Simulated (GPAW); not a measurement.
# The Ge K excitation threshold of GeS (Pnma) under uniform strain

For each volume the threshold was computed as E(hole) − E(ground) plus the lowest empty eigenvalue of the hole cell (GPAW, PBE, 16-atom cell, total energies on 3×3×2 k points, the eigenvalue on 5×5×3, hole spin-paired). The values are raw; only their change is used. The threshold is the spectrum's zero, where absorption may be weak, not the visible edge.

| volume | ln(V/V₀) | threshold (eV) |
| --- | --- | --- |
| V × 0.94 | -0.06188 | 11138.820 |
| V × 0.97 | -0.03046 | 11138.823 |
| V × 1 | +0.00000 | 11138.820 |
| V × 1.03 | +0.02956 | ? |
| V × 1.06 | +0.05827 | 11138.802 |

Question: Fit a straight line in ln(V/V₀), give its slope, and predict the threshold at V × 1.03.

The means of the given rows are x̄ = -0.00852 and Ē = 11138.816 eV. Σ(x − x̄)(E − Ē) = -0.001268 and Σ(x − x̄)² = 0.007862, so the slope is -0.16 eV, and the line passes the given rows within 0.005 eV. At x = +0.02956 it gives 11138.816 + (-0.16) × (+0.03808) = 11138.810 eV. The run gives 11138.812 eV, a miss of -0.002 eV over a total move of -0.018 eV. The rows bend away from the line, so the slope is only a mean over the range. It stands for the clamped-ion volume deformation potential of the lowest empty level of the hole cell on this mesh (the hole may pull it below the band edge) against the Ge 1s level, with the hole's relaxation included: the threshold falls by 0.002 eV for 1 % of expansion. The charged cell's image error also scales with the cell's size and isn't taken out.

Measured cost of this study's runs, whether or not they are used above (GPAW, PBE, GeS, cutoff 430 eV), all on 4 MPI ranks of Arm Neoverse V1, shared host:

| run | atoms | k-mesh | spectrum's k-mesh | empty bands | core hole | wall time |
| --- | --- | --- | --- | --- | --- | --- |
| SCF | 8 | 3×7×6 | – | – | – | 35 s |
| core-level spectrum | 16 | 3×3×2 | 5×5×3 | 198 | FCH | 7.6 min |
| core-level spectrum | 16 | 3×3×2 | 5×5×3 | 186 | FCH | 6.7 min |
| core-level spectrum | 16 | 3×3×2 | 5×5×3 | 192 | FCH | 7.1 min |
| core-level spectrum | 16 | 3×3×2 | 5×5×3 | 204 | FCH | 8 min |
| core-level spectrum | 16 | 3×3×2 | 5×5×3 | 209 | FCH | 8.4 min |

[Hosts, paths, dates, database ids (printed as entryN), source tags and the programs' standing remarks are cut or masked in the printed files.]

[Lists of maxima count a maximum above −3 eV only where it reaches 4 % of the highest in the window and stands out from its surroundings by 2 % of it (1.5 % where it reaches 55 %); shoulders and weaker maxima are passed over, and of the rest the first, up to two pre-edge ones and the few strongest are named.]
